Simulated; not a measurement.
Computed results, one entry a study.

```xyz
5
Lattice="5.027 0.000 0.000 0.000 5.027 0.000 0.000 0.000 5.027" Properties=species:S:1:pos:R:3 pbc="T T T" subject="La3AlN (Pm-3m): phonons and vibrational spectra" method="DFT PBEsol, scalar-relativistic, plane waves, PAW; PAW set soft_1" program="unnamed code" settings_of_one_run="cutoff 420 eV, 8×8×8 k-mesh, 2×2×2 q-mesh, Methfessel-Paxton occupations, smearing width 0.2 eV, PAW set soft 1" cost="2 runs, 8.1 min in all on 4 threads of Arm Neoverse V1, shared host (the runs of this entry)" notes="The program’s warnings: eigensolver not converged. With no gap, or one that is small against the smearing, the frequencies hang on the k mesh and the smearing, most of all near Kohn anomalies. The phonon runs are without spin polarisation, although the cell has an odd electron count. Spin-orbit coupling is left out, which can matter for the heavy elements here. The PAW files were made for PBE and serve the other functionals too. A phonon run warned that its eigensolver left some bands unconverged in a pass. These are harmonic frequencies at zero temperature: anharmonic shifts, linewidths and thermal expansion are left out." space_group_within_0p01_a="Pm-3m" volume_per_atom="25.4 Å³" electronic_character="no gap on this mesh" highest_optical_mode_at_the_zone_centre_no_lo_to_term="326 cm⁻¹" lowest_optical_zone_centre_mode="73.0 cm⁻¹" lowest_mode_on_the_q_mesh_acoustic_modes_at_gamma_apart="27.5 cm⁻¹" highest_frequency_on_the_path_or_at_a_solved_wavevector="386 cm⁻¹" zero_point_energy_per_atom="28.5 meV" heat_capacity_at_300_k="23.5 J/(mol atoms K)" vibrational_entropy_at_300_k="38.4 J/(mol atoms K)" debye_temperature_second_moment="339 K" imaginary_modes_on_the_2x2x2_q_mesh="none"
La    2.514    2.514    0.000
La    0.000    2.514    2.514
La    2.514    0.000    2.514
Al    0.000    0.000    0.000
N     2.514    2.514    2.514
```

[Logs are printed without paths, hosts, clocks, repeated set-up lines and the standing remarks that a program may print on its own settings, such as how far it seeks lower states.]

[Hosts, paths, dates, database ids (printed as entryN), source tags and the programs' standing remarks are cut or masked in the printed files.]
